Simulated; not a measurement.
# SiC (P6_3mc): H_i (bond centre, by C), q = 0

How does the lattice of SiC (P6_3mc) respond to H_i (bond centre, by C) at charge 0, and which states lie at the filling edge? The model is a cell of 108 host atoms with 1 H put in.

Calculated with an electronic-structure code; plane-wave PAW DFT, r2SCAN; relaxation and single points of a defect supercell.

## 1. The structure

The cell holds 109 atoms: 54 Si, 54 C and 1 H. Its edges and angles: a = 9.236 Å, b = 9.236 Å, c = 15.108 Å, α = 90.0°, β = 90.0°, γ = 120.0°. It derives from SiC (space group P6_3mc). Nearest the centre at fractional (0.611, 0.389, 0.521): H109 at 0.00 Å, C59 at 0.94 Å, Si89 at 0.94 Å, Si53 at 2.37 Å, Si101 at 2.37 Å, C47 at 2.37 Å, C95 at 2.37 Å, Si51 at 2.38 Å.

Known beforehand: the electronic dielectric constant, (7.09, 7.09, 7.35), and the static one, (10.43, 10.43, 10.95), computed on the host (DFPT, PBEsol, on the r2SCAN cell), and a cell off the functional's own equilibrium shifts the ionic part.

The cell's shortest repeat is 9.2 Å.

The run is spin-polarised, with the moment locked to 1 μB.

## 2. Geometry, r2SCAN

Each atom starts 0.05 Å or so off its site in a random direction: a symmetric start keeps its symmetry, and would miss off-centre moves and Jahn–Teller distortions. Forces are taken at one point at (¼, ¼, ¼). The electron count is odd, so at least one spin is unpaired; this run locks the moment at 1 μB.

Contents of q0_M1.relax/input.yaml:

```yaml
crystal:
  lattice:
    - [9.23599493, 0.0, 0.0]
    - [-4.61799746, 7.99860624, 0.0]
    - [0.0, 0.0, 15.1078644]
  atoms:
    - { symbol: Si, position: [0.11111111, 0.22222222, 0.8329854] }
    - { symbol: Si, position: [0.22222222, 0.11111111, 0.3329854] }
    - { symbol: Si, position: [0.22222222, 0.11111111, 0.66650102] }
[... 1 atom line left out ...]
    - { symbol: Si, position: [0.0, 0.0, 0.49972248] }
[... 5 atom lines left out ...]
    - { symbol: C, position: [0.22222222, 0.11111111, 0.54152848] }
[... 2 atom lines left out ...]
    - { symbol: Si, position: [0.22222222, 0.44444444, 0.3329854] }
    - { symbol: Si, position: [0.22222222, 0.44444444, 0.66650102] }
[... 1 atom line left out ...]
    - { symbol: Si, position: [0.0, 0.33333333, 0.49972248] }
[... 2 atom lines left out ...]
    - { symbol: C, position: [0.0, 0.33333333, 0.37436694] }
[... 2 atom lines left out ...]
    - { symbol: C, position: [0.22222222, 0.44444444, 0.54152848] }
[... 5 atom lines left out ...]
    - { symbol: Si, position: [0.0, 0.66666667, 0.49972248] }
[... 2 atom lines left out ...]
    - { symbol: C, position: [0.0, 0.66666667, 0.37436694] }
[... 2 atom lines left out ...]
    - { symbol: C, position: [0.22222222, 0.77777778, 0.54152848] }
[... 2 atom lines left out ...]
    - { symbol: Si, position: [0.55555556, 0.11111111, 0.3329854] }
    - { symbol: Si, position: [0.55555556, 0.11111111, 0.66650102] }
[... 1 atom line left out ...]
    - { symbol: Si, position: [0.33333333, 0.0, 0.49972248] }
[... 2 atom lines left out ...]
    - { symbol: C, position: [0.33333333, 0.0, 0.37436694] }
    - { symbol: C, position: [0.44444444, 0.22222222, 0.70799668] }
[... 1 atom line left out ...]
    - { symbol: C, position: [0.55555556, 0.11111111, 0.54152848] }
[... 2 atom lines left out ...]
    - { symbol: Si, position: [0.55555556, 0.44444444, 0.3329854] }
    - { symbol: Si, position: [0.55555556, 0.44444444, 0.66650102] }
[... 1 atom line left out ...]
    - { symbol: Si, position: [0.33333333, 0.33333333, 0.49972248] }
[... 2 atom lines left out ...]
    - { symbol: C, position: [0.33333333, 0.33333333, 0.37436694] }
    - { symbol: C, position: [0.44444444, 0.55555556, 0.70799668] }
    - { symbol: C, position: [0.55555556, 0.44444444, 0.20799668] }
    - { symbol: C, position: [0.55555556, 0.44444444, 0.54152848] }
[... 2 atom lines left out ...]
    - { symbol: Si, position: [0.55555556, 0.77777778, 0.3329854] }
    - { symbol: Si, position: [0.55555556, 0.77777778, 0.66650102] }
[... 1 atom line left out ...]
    - { symbol: Si, position: [0.33333333, 0.66666667, 0.49972248] }
[... 5 atom lines left out ...]
    - { symbol: C, position: [0.55555556, 0.77777778, 0.54152848] }
[... 5 atom lines left out ...]
    - { symbol: Si, position: [0.66666667, 0.0, 0.49972248] }
[... 2 atom lines left out ...]
    - { symbol: C, position: [0.66666667, 0.0, 0.37436694] }
    - { symbol: C, position: [0.77777778, 0.22222222, 0.70799668] }
[... 1 atom line left out ...]
    - { symbol: C, position: [0.88888889, 0.11111111, 0.54152848] }
[... 2 atom lines left out ...]
    - { symbol: Si, position: [0.88888889, 0.44444444, 0.3329854] }
    - { symbol: Si, position: [0.88888889, 0.44444444, 0.66650102] }
[... 1 atom line left out ...]
    - { symbol: Si, position: [0.66666667, 0.33333333, 0.49972248] }
[... 2 atom lines left out ...]
    - { symbol: C, position: [0.66666667, 0.33333333, 0.37436694] }
    - { symbol: C, position: [0.77777778, 0.55555556, 0.70799668] }
[... 1 atom line left out ...]
    - { symbol: C, position: [0.88888889, 0.44444444, 0.54152848] }
[... 2 atom lines left out ...]
    - { symbol: Si, position: [0.88888889, 0.77777778, 0.3329854] }
    - { symbol: Si, position: [0.88888889, 0.77777778, 0.66650102] }
[... 1 atom line left out ...]
    - { symbol: Si, position: [0.66666667, 0.66666667, 0.49972248] }
[... 2 atom lines left out ...]
    - { symbol: C, position: [0.66666667, 0.66666667, 0.37436694] }
[... 2 atom lines left out ...]
    - { symbol: C, position: [0.88888889, 0.77777778, 0.54152848] }
[... 1 atom line left out ...]
    - { symbol: H, position: [0.611111, 0.388889, 0.520626] }
  host:
    repeats: [3, 3, 1]
    atoms:
      - { symbol: Si, position: [0.33333333, 0.66666667, 0.8329854] }
      - { symbol: Si, position: [0.66666667, 0.33333333, 0.3329854] }
      # ... 10 more atoms of the perfect host
basis:
  ecutwfc: 500
  xc_grid: 2
hamiltonian:
  xc: r2scan
  pseudopotentials: { kind: paw, paw: { folder: soft_1 } }
kpoints:
  mp_grid: { grid: [1, 1, 1], shift: [0.25, 0.25, 0.25] }
magnetization:
  spin_polarized: true
  initial_magnetization: 1
  spin_locking: { lock_magnetization: hard }
scf:
  occupations: { method: fixed }
  max_iter: 80
output:
  forces: true
  charged_corrections:
    epsilon: [7.09, 7.09, 7.35]
    static_epsilon: [10.43, 10.43, 10.95]
    defect_position: [0.611111, 0.388889, 0.520626]
relax:
  f_tol: 0.02
  max_steps: 80
  random_displacement: { amplitude: 0.05, seed: 5578 }
checkpoint:
  write: "../q0_M1.relax.run"
  compress: false
  write_wavefunctions: true
  write_every: 100000
```

Command:

```sh
$ dft run input.yaml --threads 8 --pin off --max-ram 15073MiB --backend cpu --events-out ev --progress --plain --runs-dir out
```

Numbers of over 12 decimals in the logs are rounded to 6 here.

What it wrote:

```text
[... repeated set-up lines and file paths are left out, and long positions are rounded to six places ...]
Warning: This run holds its total moment fixed (magnetization.spin_locking.lock_magnetization: hard) and mixes its density by anderson or broyden (scf.mixing.algorithm, typed or taken by auto). [...]
Engine: dft, aarch64-unknown-linux-gnu
Pseudopotentials: kind: paw
Pseudopotential: Si, paw, valence charge 4, recommended cutoff 500 eV (meta_gga), soft_1/Si.paw
Pseudopotential: C, paw, valence charge 4, recommended cutoff 500 eV (meta_gga), soft_1/C.paw
Pseudopotential: H, paw, valence charge 1, recommended cutoff 500 eV (meta_gga), soft_1/H.paw
Functional definition: r2SCAN
  parameter k0 = 0.174
  parameter k1 = 0.065
  parameter a1 = 4.9479
  exchange = r2scan_x(k0 = k0, k1 = k1, a1 = a1)
  correlation = r2scan_c
Crystal: 109 atoms, lattice volume = 1116.095 Å³
Basis set: ecut = 500 eV, 28399 PW (Γ), exchange–correlation on 144×144×240 points (8 copies of the dense FFT grid, shifted against one another)
Bands: 326, of which v1, the nominal top of the filled ones, is band 217 counted from 1 (216 counted from 0)
Symmetry: 1 space group operations
k-points: 1
Non-local potential: Si, projectors of the file, l = 0: 2, l = 1: 2, l = 2: 1
Non-local potential: C, projectors of the file, l = 0: 2, l = 1: 2, l = 2: 1
Non-local potential: H, projectors of the file, l = 0: 2, l = 1: 1
PAW form: soft (Blöchl's): semilocal exchange-correlation on the pseudo side does not see the compensation charge
PAW frozen core: Si, regenerated for the run's functional (the file was generated under x = pbe(κ = 0.804, μ = 0.219515), c = pbe(β = 0.066725))
PAW frozen core: C, regenerated for the run's functional (the file was generated under x = pbe(κ = 0.804, μ = 0.219515), c = pbe(β = 0.066725))
PAW one-centre angular grid: Si, 302 points (default); XC on 160 Gauss nodes
PAW one-centre angular grid: C, 302 points (default); XC on 219 of its mesh's 2255 points in the sphere
PAW one-centre angular grid: H, 302 points (default); XC on 160 Gauss nodes
Initial density: superposition of atomic densities (chi_scale 0.1, normalization cell)
Starting moments: Σ|m| = 1 μB on 109 of 109 sites
Initial wavefunctions: pseudopotential atomic-orbital guess
Functional: x = r2scan, c = r2scan; τ floored in thin density (d = 2e-4 eV/Å³)
SCF iter   1: F=—  HF=-48210.682190 eV  |F-HF|=—  |Δ(HF+E_count)|=         —  Δρ=7.26e-2 (↑7.21e-2 ↓7.26e-2)  dr2=2.89e2  dr2_τ=7.54e0  dr2_m=3.31e-3  M=1.000 μB ∫|m|=1.001 μB  β_m=1.20  ethr=3.10e-3  ⟨swp⟩=5.0  Hψ=2220  notcnv=0  defer=210
preconditioner: auto → Resta (q_TF=auto, 2.330 Å⁻¹)  ε∞=3.8  [insulator: Δε(μ)=0.010 eV  Ē_g=13.748 eV  n_scr=244 (ndim 8)  ℏωp=23.1 eV  f_vac=0.000  ε∞_Penn≈3.8]
spin=Collinear: Resta preconditioning applied to the charge; magnetization (m = ρ↑ − ρ↓) channel mixes plain (no charge-response kernel on spin).
SCF iter   2: F=—  HF=-48153.663456 eV  |F-HF|=—  |Δ(HF+E_count)|=    5.70e1  Δρ=4.23e-2 (↑4.22e-2 ↓4.23e-2)  dr2=9.44e1  dr2_τ=4.01e-1  dr2_m=1.36e-3  M=1.000 μB ∫|m|=1.084 μB  β_m=1.20  ethr=3.10e-3  ⟨swp⟩=3.0  Hψ=1116  notcnv=0  defer=213  κ⁻¹=1.0e0(r=1)
SCF iter   3: F=—  HF=-48136.059046 eV  |F-HF|=—  |Δ(HF+E_count)|=    1.76e1  Δρ=1.60e-2 (↑1.60e-2 ↓1.60e-2)  dr2=7.87e0  dr2_τ=3.76e-2  dr2_m=2.25e-3  M=1.000 μB ∫|m|=1.174 μB  β_m=1.20  ethr=3.10e-3  ⟨swp⟩=3.0  Hψ=1005  notcnv=0  defer=211  κ⁻¹=6.1e-2(r=2)
SCF iter   4: F=—  HF=-48136.760267 eV  |F-HF|=—  |Δ(HF+E_count)|=   7.01e-1  Δρ=1.06e-2 (↑1.06e-2 ↓1.05e-2)  dr2=2.86e0  dr2_τ=1.55e-2  dr2_m=6.18e-4  M=1.000 μB ∫|m|=1.161 μB  β_m=1.20  ethr=1.82e-3  ⟨swp⟩=3.0  Hψ=1106  notcnv=0  defer=214  κ⁻¹=3.8e-3(r=3)
SCF iter   5: F=—  HF=-48137.206595 eV  |F-HF|=—  |Δ(HF+E_count)|=   4.46e-1  Δρ=1.50e-3 (↑1.41e-3 ↓1.50e-3)  dr2=1.08e-1  dr2_τ=9.22e-4  dr2_m=1.66e-3  M=1.000 μB ∫|m|=1.235 μB  β_m=1.20  ethr=6.60e-4  ⟨swp⟩=3.0  Hψ=885  notcnv=0  defer=214  κ⁻¹=1.2e-4(r=4)
SCF iter   6: F=—  HF=-48137.217930 eV  |F-HF|=—  |Δ(HF+E_count)|=   1.13e-2  Δρ=7.51e-4 (↑7.36e-4 ↓7.51e-4)  dr2=2.31e-2  dr2_τ=1.78e-4  dr2_m=2.89e-4  M=1.000 μB ∫|m|=1.141 μB  β_m=1.20  ethr=2.50e-5  ⟨swp⟩=4.0  Hψ=887  notcnv=0  defer=215  κ⁻¹=8.1e-5(r=5)
SCF iter   7: F=—  HF=-48137.223148 eV  |F-HF|=—  |Δ(HF+E_count)|=   5.22e-3  Δρ=4.26e-4 (↑4.26e-4 ↓4.17e-4)  dr2=4.95e-3  dr2_τ=3.57e-5  dr2_m=5.75e-5  M=1.000 μB ∫|m|=1.146 μB  β_m=1.20  ethr=5.33e-6  ⟨swp⟩=3.0  Hψ=884  notcnv=0  defer=215  κ⁻¹=1.6e-5(r=6)
SCF iter   8: F=—  HF=-48137.223675 eV  |F-HF|=—  |Δ(HF+E_count)|=   5.27e-4  Δρ=2.79e-4 (↑2.76e-4 ↓2.79e-4)  dr2=1.91e-3  dr2_τ=1.47e-5  dr2_m=8.41e-6  M=1.000 μB ∫|m|=1.154 μB  β_m=1.20  ethr=1.14e-6  ⟨swp⟩=2.0  Hψ=1089  notcnv=0  defer=215  κ⁻¹=5.9e-6(r=7)
SCF iter   9: F=—  HF=-48137.224485 eV  |F-HF|=—  |Δ(HF+E_count)|=   8.10e-4  Δρ=6.32e-5 (↑6.31e-5 ↓6.32e-5)  dr2=1.65e-4  dr2_τ=1.02e-6  dr2_m=2.97e-6  M=1.000 μB ∫|m|=1.154 μB  β_m=1.20  ethr=4.41e-7  ⟨swp⟩=2.0  Hψ=879  notcnv=0  defer=215  κ⁻¹=5.4e-7(r=8)
SCF iter  10: F=—  HF=-48137.224536 eV  |F-HF|=—  |Δ(HF+E_count)|=   5.11e-5  Δρ=3.39e-5 (↑3.39e-5 ↓3.12e-5)  dr2=4.29e-5  dr2_τ=2.82e-7  dr2_m=1.19e-6  M=1.000 μB ∫|m|=1.153 μB  β_m=1.20  ethr=3.82e-8  ⟨swp⟩=2.5  Hψ=823  notcnv=0  defer=215  κ⁻¹=4.1e-7(r=8)
SCF iter  11: F=—  HF=-48137.224542 eV  |F-HF|=—  |Δ(HF+E_count)|=   5.94e-6  Δρ=1.55e-5 (↑1.55e-5 ↓1.53e-5)  dr2=9.71e-6  dr2_τ=6.63e-8  dr2_m=1.61e-7  M=1.000 μB ∫|m|=1.154 μB  β_m=1.20  ethr=2.31e-9  ⟨swp⟩=2.5  Hψ=1969  notcnv=0  κ⁻¹=7.8e-7(r=8)
SCF iter  12: F=-48137.224541 eV  HF=-48137.224542 eV  |F-HF|=2.54e-7  |Δ(HF+E_count)|=   1.98e-7  Δρ=8.96e-6 (↑8.79e-6 ↓8.96e-6)  dr2=3.04e-6  dr2_τ=2.03e-8  dr2_m=2.26e-8  M=1.000 μB ∫|m|=1.154 μB  ethr=2.24e-9  ⟨swp⟩=3.5  Hψ=1527  notcnv=0
SCF 1 converged in 12 iterations: F = -48137.224541 eV  dr2 = 3.04e-6
  greatest PAW one-centre occupation: 0.687 electrons in one spin orbital (limit 2), on the C atom at site 58 (counted from 0), in its partial waves of l = 0
relax step   1: F+E_penalty+E_count = -48137.22454149 eV  Δ(F+E_penalty+E_count) = +0.000e0 eV  max|allowed force component| = 2.735e1 eV/Å  Δτ_max = 0.0000 Å  (12 SCF iters, dr2 threshold 1.00e-5 eV, accepted)
[... the SCF cycles and remarks between the steps are left out from here to the last step ...]
relax step   2: F+E_penalty+E_count = -48144.28773039 eV  Δ(F+E_penalty+E_count) = -7.063e0 eV  max|allowed force component| = 1.383e1 eV/Å  Δτ_max = 0.1159 Å  (8 SCF iters, dr2 threshold 1.00e-4 eV, accepted)
[...]
relax step   8: F+E_penalty+E_count = -48148.91719119 eV  Δ(F+E_penalty+E_count) = -2.399e-3 eV  max|allowed force component| = 5.058e-2 eV/Å  Δτ_max = 0.0097 Å  (7 SCF iters, dr2 threshold 1.27e-6 eV, accepted)
relax step   9: F+E_penalty+E_count = -48148.91767558 eV  Δ(F+E_penalty+E_count) = -4.844e-4 eV  max|allowed force component| = 2.571e-2 eV/Å  Δτ_max = 0.0100 Å  (7 SCF iters, accepted)
SCF iter   1: F=—  HF=-48148.918255 eV  |F-HF|=—  |Δ(HF+E_count)|=         —  Δρ=1.85e-4 (↑1.81e-4 ↓1.85e-4)  dr2=6.56e-4  dr2_τ=5.37e-5  dr2_m=7.00e-7  M=1.000 μB ∫|m|=1.151 μB  β_m=1.20  ethr=2.30e-6  ⟨swp⟩=5.0  Hψ=1241  notcnv=0  defer=215
SCF iter   2: F=—  HF=-48148.918354 eV  |F-HF|=—  |Δ(HF+E_count)|=   9.91e-5  Δρ=1.33e-4 (↑1.33e-4 ↓1.33e-4)  dr2=3.35e-4  dr2_τ=3.75e-6  dr2_m=1.87e-8  M=1.000 μB ∫|m|=1.151 μB  β_m=1.20  ethr=1.52e-7  ⟨swp⟩=2.0  Hψ=913  notcnv=0  defer=214  κ⁻¹=1.0e0(r=1)
SCF iter   3: F=—  HF=-48148.918327 eV  |F-HF|=—  |Δ(HF+E_count)|=   2.69e-5  Δρ=5.40e-5 (↑5.37e-5 ↓5.40e-5)  dr2=5.38e-5  dr2_τ=5.90e-7  dr2_m=2.38e-8  M=1.000 μB ∫|m|=1.152 μB  β_m=1.20  ethr=7.74e-8  ⟨swp⟩=2.0  Hψ=713  notcnv=0  defer=209  κ⁻¹=1.7e-1(r=2)
SCF iter   4: F=—  HF=-48148.917940 eV  |F-HF|=—  |Δ(HF+E_count)|=   3.86e-4  Δρ=1.11e-5 (↑9.85e-6 ↓1.11e-5)  dr2=4.29e-6  dr2_τ=1.70e-8  dr2_m=2.32e-8  M=1.000 μB ∫|m|=1.152 μB  β_m=1.20  ethr=1.24e-8  ⟨swp⟩=2.0  Hψ=873  notcnv=0  defer=209  κ⁻¹=2.1e-3(r=3)
SCF iter   5: F=—  HF=-48148.917940 eV  |F-HF|=—  |Δ(HF+E_count)|=   1.25e-7  Δρ=4.64e-6 (↑4.58e-6 ↓4.64e-6)  dr2=4.84e-7  dr2_τ=5.53e-9  dr2_m=4.56e-8  M=1.000 μB ∫|m|=1.151 μB  β_m=1.20  ethr=9.90e-10  ⟨swp⟩=2.0  Hψ=822  notcnv=0  defer=209  κ⁻¹=1.1e-3(r=4)
SCF iter   6: F=—  HF=-48148.917940 eV  |F-HF|=—  |Δ(HF+E_count)|=   1.36e-7  Δρ=2.21e-6 (↑2.21e-6 ↓2.15e-6)  dr2=1.38e-7  dr2_τ=1.57e-9  dr2_m=4.37e-10  M=1.000 μB ∫|m|=1.151 μB  β_m=1.20  ethr=2.31e-11  ⟨swp⟩=4.5  Hψ=1852  notcnv=0  κ⁻¹=2.5e-4(r=5)
SCF iter   7: F=—  HF=-48148.917941 eV  |F-HF|=—  |Δ(HF+E_count)|=   3.74e-8  Δρ=1.23e-6 (↑1.03e-6 ↓1.23e-6)  dr2=2.65e-8  dr2_τ=7.02e-10  dr2_m=1.51e-9  M=1.000 μB ∫|m|=1.151 μB  β_m=1.20  ethr=2.31e-11  ⟨swp⟩=3.5  Hψ=1517  notcnv=0  κ⁻¹=4.3e-5(r=6)
SCF iter   8: F=-48148.917941 eV  HF=-48148.917941 eV  |F-HF|=1.63e-9  |Δ(HF+E_count)|=   2.49e-8  Δρ=3.64e-7 (↑3.21e-7 ↓3.64e-7)  dr2=3.68e-9  dr2_τ=4.15e-11  dr2_m=5.43e-11  M=1.000 μB ∫|m|=1.151 μB  ethr=6.13e-12  ⟨swp⟩=3.5  Hψ=1462  notcnv=0
SCF 10 converged in 8 iterations: F = -48148.917941 eV  dr2 = 3.68e-9
relax step  10: F+E_penalty+E_count = -48148.91794055 eV  Δ(F+E_penalty+E_count) = -2.650e-4 eV  max|allowed force component| = 1.534e-2 eV/Å  Δτ_max = 0.0194 Å  (8 SCF iters, accepted)
NSCF: frozen V_eff on 1 k-points
the band table was solved once a step of the walk had ended and its energy, with any forces and stress, was formed, with the checks that follow a solve (3480 applications of the Hamiltonian). They found nothing against the state; [...]
iter 1 solved again at ethr=1.00e-12 eV; its pass at ethr=3.10e-3 eV (dr2=3.69e-9 eV) is discarded
SCF iter   1: F=—  HF=-48148.917941 eV  |F-HF|=—  |Δ(HF+E_count)|=         —  Δρ=3.65e-7 (↑3.21e-7 ↓3.65e-7)  dr2=3.70e-9  dr2_τ=4.14e-11  dr2_m=5.41e-11  M=1.000 μB ∫|m|=1.151 μB  β_m=1.20  ethr=1.00e-12  ⟨swp⟩=2.5  Hψ=2233  notcnv=0
SCF iter   2: F=-48148.917941 eV  HF=-48148.917941 eV  |F-HF|=1.06e-9  |Δ(HF+E_count)|=   1.05e-9  Δρ=2.52e-7 (↑2.52e-7 ↓2.50e-7)  dr2=2.00e-9  dr2_τ=1.94e-11  dr2_m=9.44e-13  M=1.000 μB ∫|m|=1.151 μB  ethr=1.00e-12  ⟨swp⟩=2.0  Hψ=947  notcnv=0
SCF 11 converged in 2 iterations: F = -48148.917941 eV  dr2 = 2.00e-9
NSCF: frozen V_eff on 1 k-points
the band table was solved once a step of the walk had ended and its energy, with any forces and stress, was formed, with the checks that follow a solve (2108 applications of the Hamiltonian). They found nothing against the state; [...]
SCF converged after 2 iterations
Stability not checked: this state was not tested for a lower state beside it, because the mixer in use, unlike msr1, does not test its closes by its own steps (another_mixer; see scf.mixing.algorithm and scf.lower_state_search)
Magnetization: 1.0000 μB (217.0000 up, 216.0000 down)
Absolute magnetization: 1.1558 μB (∫|ρ↑−ρ↓|, with the PAW one-centre terms)
Spin contamination: 0.0057 ħ² per cell (⟨S²⟩ above its minimum at these occupations)
Per-site moments (μB) at R_I (Å): [(0.000190784, 0.775901), (0.000457767, 0.776102), (0.000320177, 0.776865), [... 106 left out ...]
Free energy (F): -48148.917941 eV
Harris-Foulkes:  -48148.917941 eV  (|F-HF|=1.06e-9)
Internal energy: -48148.917941 eV  (E = F + TS)
E sigma→0 (E₀):  -48148.917941 eV
Fermi energy:    11.149531 (↑ 11.149531, ↓ 9.094283) eV
--- Per-component energies (eV) ---
  E_band       = 1366.935594
  E_kinetic    = 7237.125656
  E_local      = -5161.001516  (includes V_loc(G=0)·N_el)
  E_nonlocal   = 2382.706375
  E_hartree    = 1749.782559
  E_xc         = -5491.818014
  E_vxc        = -6382.036725  (∫ρ·V_xc dr)
  E_paw        = -33475.943038  (= ΣΔE_a)
  E_vpaw       = -506.574213  (= ΣTr[D̂ρ^β])
  E_aug_tail   = 0.000705  (compensation charges beyond the density's cutoff)
  E_vtau       = 297.150226  (kinetic-family band-sum trace: ∫τ·v_τ [+ j·A + Jᵃ·Aᵃ] dr)
  E_ewald      = -15384.305491
  E_core_change = -5.465177  (= ΣΔE_core)
  E_smearing   = -0.000000  (= −TS)
  E_closure    = 0.000000  (closes the sum)
  Σ components = -48148.917941   (vs F -48148.917941, Δ=0.00e0)
--- Forces (eV/Å), atoms counted from 1 ---
  atom   1  Si    -0.00052159     0.00121064     0.00104400
  atom   2  Si     0.00284904     0.00136744    -0.00159743
  [... 44 atoms left out ...]
  atom  47  C     -0.00198819    -0.00913926     0.00120024
  [... 2 atoms left out ...]
  atom  50  Si    -0.00495306     0.00244492    -0.00161843
  atom  51  Si     0.00182434    -0.00165814     0.01030524
  [... 1 atom left out ...]
  atom  53  Si    -0.00778725    -0.00763600    -0.00356036
  [... 5 atoms left out ...]
  atom  59  C      0.00478580    -0.00235163    -0.01592637
  [... 29 atoms left out ...]
  atom  89  Si    -0.00864413     0.00799184     0.00056997
  [... 2 atoms left out ...]
  atom  92  C      0.00577254    -0.00267470    -0.00401641
  [... 2 atoms left out ...]
  atom  95  C      0.00640982     0.00686044     0.00185258
  [... 5 atoms left out ...]
  atom 101  Si     0.00533625     0.00621130    -0.00449565
  [... 7 atoms left out ...]
  atom 109  H     -0.00433106     0.00244030     0.00689991
  max |Σ_I F_I| component: 6.26e-2 eV/Å
--- Band table (eV) ---
  k-point 0 ↑: bands = ["-6.4907", "-6.2092", "-6.0155", "-5.9689", [... 318 left out ...] "18.1337", "18.1575", "18.2085", "18.2334"]
  k-point 0 ↓: bands = ["-6.4627", "-6.1859", "-5.9867", "-5.9583", [... 318 left out ...] "18.1452", "18.1739", "18.2219", "18.2430"]
--- Relaxed structure (10 steps of the walk, 10 accepted, 0 SCFs on fresh bases) ---
  F+E_penalty+E_count = -48148.91794055 eV   max|allowed force component| = 1.534e-2 eV/Å
  atoms:
    - { symbol: Si, position: [0.111307, 0.223359, 0.832858] }
    - { symbol: Si, position: [0.222388, 0.112124, 0.332755] }
    [... 44 atoms left out ...]
    - { symbol: C, position: [0.551707, 0.105497, 0.543008] }
    [... 2 atoms left out ...]
    - { symbol: Si, position: [0.555957, 0.445050, 0.333845] }
    - { symbol: Si, position: [0.551619, 0.449452, 0.670556] }
    [... 1 atom left out ...]
    - { symbol: Si, position: [0.327812, 0.334690, 0.500030] }
    [... 5 atoms left out ...]
    - { symbol: C, position: [0.540800, 0.460338, 0.547922] }
    [... 29 atoms left out ...]
    - { symbol: Si, position: [0.705182, 0.295801, 0.485011] }
    [... 2 atoms left out ...]
    - { symbol: C, position: [0.668603, 0.332398, 0.370242] }
    [... 2 atoms left out ...]
    - { symbol: C, position: [0.895458, 0.449347, 0.543021] }
    [... 5 atoms left out ...]
    - { symbol: Si, position: [0.666361, 0.673349, 0.500047] }
    [... 7 atoms left out ...]
    - { symbol: H, position: [0.606944, 0.394865, 0.531322] }
```

It took 6.1 min on 8 threads of Arm Neoverse V1, shared host; peak memory 5.4 GiB; 47 min of CPU time.

[end of part 1 of 2]

[Logs are printed without paths, hosts, clocks, repeated set-up lines and the standing remarks that a program may print on its own settings, such as how far it seeks lower states.]

[Hosts, paths, dates, database ids (printed as entryN), source tags and the programs' standing remarks are cut or masked in the printed files.]

[A defect's name tells the site on which it was built; relaxed atoms can leave that site.]

[For some hosts the program warned that the k-mesh of the response run may be too coarse for force constants and the static dielectric constant; such warnings are not shown here.]
